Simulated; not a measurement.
# CrCuO2: which magnetic order is lowest

Does CrCuO2 prefer parallel or opposed moments?

Method: PBE with U = 3.5 eV on Cr d and U = 6 eV on Cu d; plane-wave spin-polarised DFT, collinear, default PAW files, self-consistent single point.

Report form: the programs' logs are mostly left out.

In doubt: warnings of the run leave room for a lower electronic state (steps 3, 4, 5), so energies may not be the lowest and differences between runs may mislead.

## Step 1: The structure

It takes space group R-3m (No. 166, trigonal). Conventional cell: a = 2.973 Å, b = 2.973 Å, c = 17.100 Å, α = 90.00°, β = 90.00°, γ = 120.00°. Nearest to Cr lie 6 O at 1.99 Å. Nearest to Cu lie 2 O at 1.85 Å. Nearest to O lie 1 Cu at 1.85 Å and 3 Cr at 1.99 Å. Farther neighbours and most contacts between anions are not listed.

## Step 2: Run 1 (ferro ++)

The first start has every moment pointing the same way.

input.yaml

```yaml
crystal:
  lattice:
    - [1.4867, 0.8583466452, 5.7]
    - [-1.4867, 0.8583466452, 5.7]
    - [0.0, -1.7166932904, 5.7]
  atoms:
    - { symbol: Cr, position: [0.5, 0.5, 0.5], spin: 3.0 }
    - { symbol: Cu, position: [0.0, 0.0, 0.0], spin: 1.0 }
    - { symbol: O, position: [0.10792, 0.10792, 0.10792] }
    - { symbol: O, position: [0.89208, 0.89208, 0.89208] }
magnetization:
  spin_polarized: true
kpoints:
  mp_grid: { grid: [10, 10, 10] }
hamiltonian:
  xc: pbe
  hubbard:
    sites:
      - { species: Cr, l: d, u_eff: 3.5 }
      - { species: Cu, l: d, u_eff: 6.0 }
scf:
  occupations: { method: fermi_dirac, width: 0.1 }
checkpoint:
  write: ground.run
  compress: false
  write_wavefunctions: false
  write_every: 100000
output:
  write_density: true
  write_potential: true
  elf: true
  volumetric_format: npy
```

Run with:

```sh
dft run input.yaml --threads 2 --pin off --max-ram 5120MiB --backend cpu --events-out ev --progress --plain --runs-dir out
```

Elapsed: 13 s, on 2 threads of Intel Xeon Platinum 8488C (Sapphire Rapids), shared host; peak memory 0.62 GiB.

Site moment by atom:

```csv
atom,site moment (μB)
Cr1,2.48
Cu2,0.00
O3,-0.03
O4,-0.03
```

The run ends ferromagnetic, with moments up to 2.48 μB; some typed moments fell under 0.15 μB.

Spin density in the ac plane of the conventional cell at fractional y = 0.000, with atoms of Cr and Cu and O within 0.2 Å of it.

Ten even steps from '0' (0.0 e/Å³) to '9' (3.1 e/Å³), each cell a mean:
```
00000000000000
00000000000000
00000000000000
00000000000000
00000000000000
00000000000000
00000000000000
00000000000000
00000000000000
00000000000000
10000000000000
97310000000248
75210000000135
00000000000000
00000000000000
00000000000000
00000000000000
00000000000000
00000000000000
00000000000000
00000000000000
00000000000000
00000000000000
00000000000000
```
Columns run along a (3.0 Å), rows up along c (17.1 Å), edges of the conventional cell, whose origin can differ from the input's. Atoms in or near the plane, at fractional coordinates: Cr at (0.00, 0.50), Cu at (0.00, 0.00), O at (0.00, 0.11), O at (0.00, 0.89).

Valence density in the ac plane of the conventional cell at fractional y = 0.000, with atoms of Cr and Cu and O within 0.2 Å of it. It is the smooth field of the valence electrons, not physical close to the nuclei.

Ten steps, logarithmic in the rise over the least value, from '0' (0 e/Å³) to '9' (35 e/Å³), each cell a mean:
```
87531000001368
43210000001233
66531100012356
33211111111223
00001112111000
00000111110000
00000000000000
00000111110000
00000111110000
00000000000000
22111111111112
87631111112467
76531111112356
11001111111001
00000000000000
00000111110000
00000111110000
00000001000000
00001112110000
00001112111000
44321111111234
65431000012356
33210000001123
99641000002479
```
Columns run along a (3.0 Å), rows up along c (17.1 Å), edges of the conventional cell, whose origin can differ from the input's. Atoms in or near the plane, at fractional coordinates: Cr at (0.00, 0.50), Cu at (0.00, 0.00), O at (0.00, 0.11), O at (0.00, 0.89).

ELF in the ac plane of the conventional cell at fractional y = 0.000, with atoms of Cr and Cu and O within 0.2 Å of it. It is the smooth field of the valence electrons, not physical close to the nuclei.

Values, 24 rows by 14 columns, each cell a mean:
```
0.46 0.39 0.28 0.20 0.16 0.14 0.11 0.10 0.11 0.14 0.17 0.21 0.29 0.41
0.54 0.53 0.51 0.43 0.30 0.17 0.08 0.05 0.09 0.19 0.34 0.45 0.51 0.53
0.50 0.63 0.76 0.76 0.56 0.29 0.12 0.09 0.15 0.34 0.63 0.78 0.74 0.60
0.59 0.58 0.52 0.38 0.21 0.15 0.18 0.21 0.18 0.16 0.25 0.42 0.54 0.59
0.09 0.09 0.10 0.13 0.18 0.22 0.26 0.27 0.25 0.21 0.15 0.11 0.09 0.09
0.02 0.04 0.08 0.18 0.34 0.47 0.56 0.59 0.54 0.44 0.28 0.14 0.06 0.03
0.04 0.04 0.06 0.10 0.14 0.19 0.22 0.23 0.22 0.18 0.13 0.08 0.05 0.04
0.09 0.10 0.12 0.14 0.16 0.17 0.18 0.18 0.17 0.17 0.15 0.13 0.11 0.10
0.09 0.09 0.11 0.13 0.14 0.15 0.16 0.16 0.16 0.15 0.14 0.12 0.10 0.09
0.05 0.06 0.07 0.12 0.19 0.25 0.30 0.31 0.29 0.24 0.16 0.10 0.07 0.06
0.28 0.23 0.17 0.18 0.31 0.47 0.57 0.61 0.56 0.44 0.26 0.15 0.17 0.24
0.85 0.79 0.64 0.39 0.19 0.18 0.23 0.25 0.21 0.17 0.23 0.46 0.67 0.81
0.76 0.68 0.52 0.30 0.19 0.24 0.33 0.36 0.31 0.22 0.20 0.35 0.55 0.70
0.17 0.14 0.12 0.16 0.31 0.47 0.57 0.59 0.55 0.45 0.29 0.16 0.12 0.15
0.05 0.06 0.07 0.10 0.14 0.19 0.22 0.23 0.21 0.18 0.14 0.09 0.07 0.06
0.10 0.10 0.12 0.14 0.15 0.17 0.18 0.18 0.17 0.16 0.15 0.13 0.12 0.10
0.08 0.09 0.10 0.13 0.14 0.15 0.16 0.16 0.16 0.15 0.14 0.12 0.10 0.09
0.03 0.03 0.05 0.10 0.18 0.25 0.30 0.32 0.30 0.24 0.16 0.09 0.05 0.03
0.03 0.04 0.07 0.17 0.32 0.45 0.54 0.57 0.53 0.44 0.30 0.16 0.07 0.04
0.17 0.15 0.12 0.11 0.13 0.17 0.21 0.22 0.20 0.16 0.13 0.12 0.13 0.16
0.65 0.67 0.66 0.52 0.30 0.17 0.17 0.18 0.16 0.18 0.36 0.57 0.66 0.66
0.53 0.64 0.76 0.75 0.56 0.30 0.12 0.07 0.14 0.34 0.62 0.77 0.75 0.61
0.42 0.41 0.37 0.31 0.22 0.14 0.07 0.06 0.08 0.15 0.24 0.32 0.38 0.41
0.63 0.52 0.34 0.22 0.18 0.15 0.12 0.11 0.13 0.16 0.19 0.24 0.38 0.55
```
Columns run along a (3.0 Å), rows up along c (17.1 Å), edges of the conventional cell, whose origin can differ from the input's. Atoms in or near the plane, at fractional coordinates: Cr at (0.00, 0.50), Cu at (0.00, 0.00), O at (0.00, 0.11), O at (0.00, 0.89).

## Step 3: Order 2, typed as antiferro q=(0,0,1/2) +−+−

Wavevectors q are in fractions of the reciprocal vectors of the first cell as typed.

Opposed moments come next; the k mesh has the same density, so that energies compare.

This order needs a doubled cell of 8 atoms.

input.yaml, the sections that differ from step 2:

```yaml
crystal:
  lattice:
    - [1.4867, 0.8583466452, 5.7]
    - [-1.4867, 0.8583466452, 5.7]
    - [0.0, -3.4333865808, 11.4]
  atoms:
    - { symbol: Cr, position: [0.5, 0.5, 0.25], spin: 3.0 }
    - { symbol: Cr, position: [0.5, 0.5, 0.75], spin: -3.0 }
    - { symbol: Cu, position: [0.0, 0.0, 0.0], spin: 1.0 }
    - { symbol: Cu, position: [0.0, 0.0, 0.5], spin: -1.0 }
    - { symbol: O, position: [0.10792, 0.10792, 0.05396] }
    - { symbol: O, position: [0.10792, 0.10792, 0.55396] }
    - { symbol: O, position: [0.89208, 0.89208, 0.44604] }
    - { symbol: O, position: [0.89208, 0.89208, 0.94604] }
kpoints:
  mp_grid: { grid: [10, 10, 5] }
# magnetization, hamiltonian, scf, checkpoint: as in step 2
# output: removed
```

Wall time 44 s (2 threads); peak memory 1.3 GiB; 86 s of CPU time.

Site moment by atom:

```csv
atom,site moment (μB)
Cr1,2.45
Cr2,-2.45
Cu3,0.00
Cu4,0.00
O5,-0.01
O6,0.01
O7,-0.01
O8,0.01
```

The run ends antiferromagnetic, with moments up to 2.45 μB; some typed moments fell under 0.15 μB.

## Step 4: Order 3, typed as antiferro q=(0,1/2,1/2) +−+−

The density is converged from the given moments; the state reached depends on that start.

The cell is doubled to 8 atoms to hold this order.

This run holds the same structure in another cell (b 5.953 → 11.906 Å, c 11.906 → 11.529 Å, α 28.9 → 14.5°, β 28.9 → 25.3°).

input.yaml, the sections that differ from step 3:

```yaml
crystal:
  lattice:
    - [1.4867, 0.8583466452, 5.7]
    - [-2.9734, 1.7166932904, 11.4]
    - [-1.4867, -0.8583466452, 11.4]
  atoms:
    - { symbol: Cr, position: [0.5, 0.0, 0.5], spin: 3.0 }
    - { symbol: Cr, position: [0.5, 0.5, 0.5], spin: -3.0 }
    - { symbol: Cu, position: [0.0, 0.0, 0.0], spin: 1.0 }
    - { symbol: Cu, position: [0.0, 0.5, 0.0], spin: -1.0 }
    - { symbol: O, position: [0.10792, 0.0, 0.10792] }
    - { symbol: O, position: [0.10792, 0.5, 0.10792] }
    - { symbol: O, position: [0.89208, 0.0, 0.89208] }
    - { symbol: O, position: [0.89208, 0.5, 0.89208] }
kpoints:
  mp_grid: { grid: [10, 5, 10] }
# magnetization, hamiltonian, scf, checkpoint: as in step 3
```

It took 32 s on 2 threads; peak memory 1.4 GiB.

Site moment by atom:

```csv
atom,site moment (μB)
Cr1,2.45
Cr2,-2.45
Cu3,0.01
Cu4,-0.01
O5,0.01
O6,-0.01
O7,0.01
O8,-0.01
```

The run ends antiferromagnetic, with moments up to 2.45 μB; some typed moments fell under 0.15 μB.

## Step 5: Start 4: antiferro q=(0,1/2,1/2) +−−+

The cell is doubled to 8 atoms to hold this order.

input.yaml: that of step 4 with these lines changed.

```diff
@@ -8,4 +8,4 @@
     - { symbol: Cr, position: [0.5, 0.5, 0.5], spin: -3.0 }
-    - { symbol: Cu, position: [0.0, 0.0, 0.0], spin: 1.0 }
-    - { symbol: Cu, position: [0.0, 0.5, 0.0], spin: -1.0 }
+    - { symbol: Cu, position: [0.0, 0.0, 0.0], spin: -1.0 }
+    - { symbol: Cu, position: [0.0, 0.5, 0.0], spin: 1.0 }
     - { symbol: O, position: [0.10792, 0.0, 0.10792] }
```

Run time: 31 s. Hardware: 2 threads; peak memory 1.4 GiB; 59 s of CPU time.

The run ends antiferromagnetic, with moments up to 2.45 μB; some typed moments fell under 0.15 μB.

## Step 6: Start 5: antiferro q=(1/2,1/2,1/2) +−+−

This order needs a doubled cell of 8 atoms.

This run holds the same structure in another cell (a 5.953 → 11.906 Å, b 11.906 → 11.529 Å, α 14.5 → 14.8°, β 25.3 → 14.5°, γ 28.9 → 14.5°).

input.yaml, the sections that differ from step 5:

```yaml
crystal:
  lattice:
    - [2.9734, 1.7166932904, 11.4]
    - [0.0, 1.7166932904, 11.4]
    - [1.4867, -0.8583466452, 11.4]
  atoms:
    - { symbol: Cr, position: [0.75, 0.5, 0.5], spin: 3.0 }
    - { symbol: Cr, position: [0.25, 0.5, 0.5], spin: -3.0 }
    - { symbol: Cu, position: [0.0, 0.0, 0.0], spin: 1.0 }
    - { symbol: Cu, position: [0.5, 0.0, 0.0], spin: -1.0 }
    - { symbol: O, position: [0.94604, 0.10792, 0.10792] }
    - { symbol: O, position: [0.44604, 0.10792, 0.10792] }
    - { symbol: O, position: [0.55396, 0.89208, 0.89208] }
    - { symbol: O, position: [0.05396, 0.89208, 0.89208] }
kpoints:
  mp_grid: { grid: [5, 10, 10] }
# magnetization, hamiltonian, scf, checkpoint: as in step 5
```

Wall time 18 s (2 threads); peak memory 0.78 GiB; 35 s of CPU time.

The run ends antiferromagnetic, with moments up to 2.48 μB; some typed moments fell under 0.15 μB, 0.207 meV an atom below the first run in free energy.

## Step 7: Run 6 (ferri +−)

input.yaml, the sections that differ from step 6:

```yaml
crystal:
  lattice:
    - [1.4867, 0.8583466452, 5.7]
    - [-1.4867, 0.8583466452, 5.7]
    - [0.0, -1.7166932904, 5.7]
  atoms:
    - { symbol: Cr, position: [0.5, 0.5, 0.5], spin: 3.0 }
    - { symbol: Cu, position: [0.0, 0.0, 0.0], spin: -1.0 }
    - { symbol: O, position: [0.10792, 0.10792, 0.10792] }
    - { symbol: O, position: [0.89208, 0.89208, 0.89208] }
kpoints:
  mp_grid: { grid: [10, 10, 10] }
# magnetization, hamiltonian, scf, checkpoint: as in step 6
```

It took 9.1 s on 2 threads; peak memory 0.61 GiB.

The run ends ferromagnetic, with moments up to 2.48 μB; some typed moments fell under 0.15 μB.

## Step 8: Ranking

Lowest of the starts tried; no proof of the ground state; magnetic atoms are those with over 0.25 μB in the lowest state with moments; «order kept» is no where a typed moment turned over or fell under 0.15 μB. Ranking, by row:

```csv
typed order,final state,order kept,energy over the lowest (meV an atom),energy (meV a magnetic atom),largest moment (μB),net moment (μB a cell),atoms
"antiferro q=(1/2,1/2,1/2) +-+-",antiferromagnetic,no,0,0,2.478,0,8
"antiferro q=(0,1/2,1/2) +-+-",antiferromagnetic,no,0.173,0.692,2.449,0,8
"antiferro q=(0,1/2,1/2) +--+",antiferromagnetic,no,0.173,0.692,2.449,0,8
"antiferro q=(0,0,1/2) +-+-",antiferromagnetic,no,0.195,0.779,2.449,0,8
ferri +-,ferromagnetic,no,0.207,0.829,2.48,3,4
ferro ++,ferromagnetic,no,0.207,0.829,2.48,3,4
```

## Step 9: Summary of results

```json
{
  "lowest state found": "antiferromagnetic (typed antiferro q=(1/2,1/2,1/2) +−+−)",
  "largest site moment in that state": "2.48 μB",
  "net moment a cell in that state": "0 μB",
  "next state": "antiferromagnetic, 0.692 meV a magnetic atom higher"
}
```

In words: Of the runs that finished, the antiferromagnetic state from the start «antiferro q=(1/2,1/2,1/2) +−+−» lies lowest, with moments up to 2.48 μB, 0.69 meV a magnetic atom below the next, another antiferromagnetic state. The two lowest states lie so close that the mesh, the functional or spin–orbit coupling could swap them.

**Limits.** Only the starts of this study were tried; further patterns, canted and longer-period orders are not in the ranking. The cell is a database entry; whether it is the phase that this substance takes at low temperature was not checked, so the results belong to this structure alone.

[Logs and program files are shortened in this print: banners, set-up blocks, solver, clock and traceback lines can be left out without a mark of their own.]

[Logs are printed without paths, hosts, clocks, repeated set-up lines and the standing remarks that a program may print on its own settings, such as how far it seeks lower states.]

[Hosts, paths, dates, database ids (printed as entryN), source tags and the programs' standing remarks are cut or masked in the printed files.]

[Where a cell is said to come from a database of computed structures, the database is the Materials Project.]
